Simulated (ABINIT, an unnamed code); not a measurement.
# KZnF3 (Pm-3m): one GW calculation in two programs, part 3 of 3

Aim: repeat a many-body step on KZnF3 (Pm-3m) in a second program.

ABINIT 10.8.3.22 (patched build) and the unnamed code; LDA and many-body steps on it, plane waves. Known limits of the many-body steps: not at the basis limit; d shell near the gap, gap tends to lie low; coarse k mesh.

So far. Step 6 (ABINIT, norm-conserving, contour deformation): Against G0W0 in ABINIT (2×2×2 mesh, 69 bands, screening to 114.3 eV, Godby-Needs plasmon pole), the gap moves by −0.048 eV. Step 7 (unnamed code, norm-conserving, Godby-Needs plasmon pole): Against G0W0 in ABINIT (2×2×2 mesh, 69 bands, screening to 114.3 eV, Godby-Needs plasmon pole), the gap moves by +0.150 eV.

### Step 8. The unnamed code, PAW, contour deformation

This step: G0W0 on LDA, plane waves, PAW.

Input file input.yaml:

```yaml
crystal:
  lattice:
    - [4.05, 0.0, 0.0]
    - [0.0, 4.05, 0.0]
    - [0.0, 0.0, 4.05]
  atoms:
    - { symbol: K, position: [0.0, 0.0, 0.0] }
    - { symbol: Zn, position: [0.5, 0.5, 0.5] }
    - { symbol: F, position: [0.5, 0.5, 0.0] }
    - { symbol: F, position: [0.0, 0.5, 0.5] }
    - { symbol: F, position: [0.5, 0.0, 0.5] }
kpoints:
  mp_grid: { grid: [2, 2, 2] }
hamiltonian:
  xc: lda
scf:
  occupations: { method: fixed }
gw:
  n_empty_bands: 44
  ecut_chi: 114.29
  qp_bands: [v2, c2]
  qp_kpoints: [[0.5, 0.5, 0.5], [0.0, 0.0, 0.0]]
  screening: { model: contour_deformation }
```

The run is started by

```console
$ dft run input.yaml --threads 1 --pin off --max-ram 1382MiB --backend cpu --events-out ev --progress --plain --runs-dir out
```

Numbers of over 12 decimals in the logs are rounded to 6 here.

The log of the run:

```text
[...]
Crystal: 5 atoms, lattice volume = 66.430 Å³
Basis set: ecut = 420 eV, 1309 PW (Γ)
Bands: 26, of which v1, the nominal top of the filled ones, is band 21 counted from 1 (20 counted from 0)
Symmetry: 48 space group operations
[...]
k-points: 4 of 8
[...]
SCF iter   1: F=—  HF=-7128.433869 eV  |F-HF|=—  |Δ(HF+E_count)|=         —  Δρ=2.05e-2  dr2=1.91e-1  ethr=1.77e-3  ⟨swp⟩=4.5  Hψ=446  notcnv=0  defer=6
[...]
SCF iter   7: F=-7128.375837 eV  HF=-7128.375837 eV  |F-HF|=1.68e-8  |Δ(HF+E_count)|=   1.39e-7  Δρ=8.81e-6  dr2=8.73e-8  ethr=2.38e-10  ⟨swp⟩=8.0  Hψ=388  notcnv=0
SCF 1 converged in 7 iterations: F = -7128.375837 eV  dr2 = 8.73e-8
[...]
NSCF: frozen V_eff on 4 k-points
G₀W₀ screening: q 1/4
[... further progress lines ...]
SCF converged after 7 iterations
Free energy (F): -7128.375837 eV
[...]
Internal energy: -7128.375837 eV  (E = F + TS)
E sigma→0 (E₀):  -7128.375837 eV
Fermi energy:    3.728609 eV
[...]
--- Band table (eV) ---
  k-point 0: bands = [... 17 lower, 1.7466, 1.9548, 1.9548, 1.9548, 7.3641, 12.2514, 12.2514, 12.8202, ... 1 higher]
  k-point 1: bands = [... 17 lower, 1.7763, 2.0743, 2.0743, 2.0918, 10.1642, 11.8151, 13.2325, 14.6980, ... 1 higher]
  k-point 2: bands = [... 17 lower, 1.9734, 1.9734, 2.3205, 3.7259, 11.6435, 13.6602, 13.6602, 13.6811, ... 1 higher]
  k-point 3: bands = [... 17 lower, 2.3390, 2.3390, 3.7286, 3.7286, 11.9957, 11.9957, 11.9957, 13.7905, ... 1 higher]
--- G₀W₀: contour deformation, 5 samples at zero and on the imaginary axis and 1 off it, 8 q-points, 44 empty bands' worth ---
[...]
0    20      1.9548   -31.5456     6.1961   -23.8858  0.7700     0.4600     0.4912  root
     0    21      1.9548   -31.5456     6.1961   -23.8858  0.7700     0.4600     0.4912  root
     0    22      7.3641    -9.4164    -3.4425   -15.2072  0.8536     9.7650     9.7124  root
     0    23     12.2514    -4.7319    -3.4356   -10.7228  0.8686    14.8747    14.8067  root
     3    20      3.7286   -42.6470     6.5893   -34.1152  0.7799     1.7330     1.7862  root
     3    21      3.7286   -42.6470     6.5893   -34.1152  0.7799     1.7330     1.7862  root
     3    22     11.9957    -6.4089    -3.5952   -12.5707  0.8591    14.6346    14.5623  root
     3    23     11.9957    -6.4089    -3.5952   -12.5707  0.8591    14.6346    14.5623  root
```

The job ended after 3.2 s (1 thread of Arm Neoverse V1, shared host; peak memory 0.29 GiB).

This step gave:

* G0W0 gap on the points computed: 7.926 eV
* starting gap on the mesh: 3.636 eV
* Z at the valence top: 0.7799
* Z at the conduction bottom: 0.8536
* k of the valence top: -0.5, -0.5, -0.5
* k of the conduction bottom: 0, 0, 0
* gap by the linearised equation: 8.032 eV

Against G0W0 in ABINIT (2×2×2 mesh, 69 bands, screening to 114.3 eV, contour deformation), the gap moves by +0.091 eV.

### Step 9. The unnamed code, norm-conserving, contour deformation

This step: G0W0 on LDA, plane waves, norm-conserving pseudopotentials.

input.yaml: that of step 8 with these lines changed.

```diff
@@ -15,2 +15,3 @@
   xc: lda
+  pseudopotentials: { kind: nc, accuracy: standard }
 scf:
@@ -23 +24,4 @@
   screening: { model: contour_deformation }
+  pair_densities: pseudo
+basis:
+  ecutwfc: 979.61
```

The log of the run:

```text
[...]
Crystal: 5 atoms, lattice volume = 66.430 Å³
Basis set: ecut = 979.61 eV, 4625 PW (Γ)
Bands: 30, of which v1, the nominal top of the filled ones, is band 25 counted from 1 (24 counted from 0)
Symmetry: 48 space group operations
[...]
k-points: 4 of 8
[...]
0    26      8.3374    -8.3437    -3.4058   -13.9203  0.8533    10.5518    10.5081  root
     0    27     13.2272    -4.4446    -3.3877   -10.3052  0.8690    15.7629    15.7001  root
     3    24      4.6003   -36.8940     6.0394   -28.8573  0.7909     2.5472     2.6031  root
     3    25      4.6003   -36.8940     6.0394   -28.8573  0.7909     2.5472     2.6031  root
     3    26     12.9716    -5.8029    -3.5577   -11.8471  0.8592    15.5252    15.4582  root
     3    27     12.9716    -5.8029    -3.5577   -11.8471  0.8592    15.5252    15.4582  root
[key lines of the parts left out:]
SCF converged after 8 iterations
Free energy (F): -8511.516185 eV
Fermi energy:    4.600337 eV
```

Run time: 7.3 s. Hardware: 1 thread; peak memory 0.29 GiB.

This step gave:

| Quantity | Value |
| --- | --- |
| G0W0 gap on the points computed | 7.905 eV |
| starting gap on the mesh | 3.737 eV |
| k of the valence top | -0.5, -0.5, -0.5 |
| k of the conduction bottom | 0, 0, 0 |
| gap by the linearised equation | 8.005 eV |

Against G0W0 in ABINIT (2×2×2 mesh, 69 bands, screening to 114.3 eV, contour deformation), the gap moves by +0.070 eV.

### Step 10. The runs together

Times are wall times on the hardware named with each run, good to a factor of about two. A run's time includes the screening step that it read.

```
                                              run   mesh  bands  screening cutoff (eV)  DFT gap (eV)  gap on the mesh (eV)  direct (eV)  ε∞ used   time
ABINIT, norm-conserving, Godby-Needs plasmon pole  2×2×2     69                  114.3         3.736                 7.883        9.416     2.40      -
     ABINIT, norm-conserving, contour deformation  2×2×2     69                  114.3         3.736                 7.835        9.349     2.41      -
unnamed code, norm-conserving, Godby-Needs plasmon pole  2×2×2     69                 114.29         3.737                 8.033            -     2.40  7.4 s
                unnamed, PAW, contour deformation  2×2×2     65                 114.29         3.636                 7.926            -     2.41  3.2 s
    unnamed, norm-conserving, contour deformation  2×2×2     69                 114.29         3.737                 7.905            -     2.40  7.3 s
```

### Step 11. Outcome

- ABINIT, norm-conserving, Godby-Needs plasmon pole: 7.883 eV
- ABINIT, norm-conserving, contour deformation: 7.835 eV
- unnamed code, norm-conserving, Godby-Needs plasmon pole: 8.033 eV
- unnamed code, PAW, contour deformation: 7.926 eV
- unnamed code, norm-conserving, contour deformation: 7.905 eV
- known limits: not at the basis limit; d shell near the gap, gap tends to lie low; coarse k mesh

What this shows: unnamed code, norm-conserving, Godby-Needs plasmon pole lies +0.150 eV from ABINIT, norm-conserving, Godby-Needs plasmon pole; the starts differ by +0.001 eV and the shifts by +0.149 eV. The unnamed code solves the quasiparticle equation for its root while ABINIT linearises it; linearised, the unnamed code gives 8.052 eV, +0.169 eV from ABINIT. The unnamed code, PAW, contour deformation lies +0.091 eV from ABINIT, norm-conserving, contour deformation; the starts differ by −0.100 eV and the shifts by +0.192 eV. The unnamed code solves the quasiparticle equation for its root while ABINIT linearises it; linearised, the unnamed code gives 8.032 eV, +0.197 eV from ABINIT. The unnamed code, norm-conserving, contour deformation lies +0.070 eV from ABINIT, norm-conserving, contour deformation; the starts differ by +0.001 eV and the shifts by +0.069 eV. The unnamed code solves the quasiparticle equation for its root while ABINIT linearises it; linearised, the unnamed code gives 8.005 eV, +0.170 eV from ABINIT. Rows with PAW differ in potentials and in the treatment of core-valence exchange; only pairs with norm-conserving files and the same frequency model test the programs themselves. The unnamed code builds its density on the GW mesh itself and its time holds the whole chain; ABINIT read a density from a denser mesh. Bands and cutoff are finite, so the gap is not at the basis limit. The miss can reach some tenths of an eV and take either sign; the mesh is an error of its own. In the G0W0 runs levels were corrected at 2 k points alone, so a gap called «on the mesh» is the least over those, and an edge elsewhere would be missed. Mesh or cutoff lie under what a gap needs, so these runs test behaviour and cost; their gaps are not to be quoted. The 2×2×2 mesh is coarse for this cell (its supercell is 8 Å along the shortest edge). The RPA ε∞ on it, from the LDA start, is 2.40; such meshes misread the long-range screening, most where the gap is narrow. This is the ideal cubic cell; many perovskites, halides above all, are cubic only on average, and local tilts or off-centring can widen the gap. A d shell, filled or nearly so, lies near the gap. One-shot GW converges very slowly in bands there, not always from below, and on a semilocal start the gap tends to come out low; starts rich in exact exchange can overshoot instead.

[Paths, hosts, dates, memory and timing lines, banners, echoed tables and standing remarks are left out of the program output.]

[Logs are printed without paths, hosts, clocks, repeated set-up lines and the standing remarks that a program may print on its own settings, such as how far it seeks lower states.]

[Runs of the session that timed out or met a known fault of the program may be left out.]

[Hosts, paths, dates, database ids (printed as entryN), source tags and the programs' standing remarks are cut or masked in the printed files.]

[G0W0 gaps are taken among the corrected bands and points alone; a level outside them can change the order at an edge.]

[Where the unnamed code stands beside ABINIT at settings called matched, ABINIT's density can come from a denser mesh and the files from another edition; pairs whose starting gaps differed by over 0.03 eV were left out, so agreement reads better than it is.]
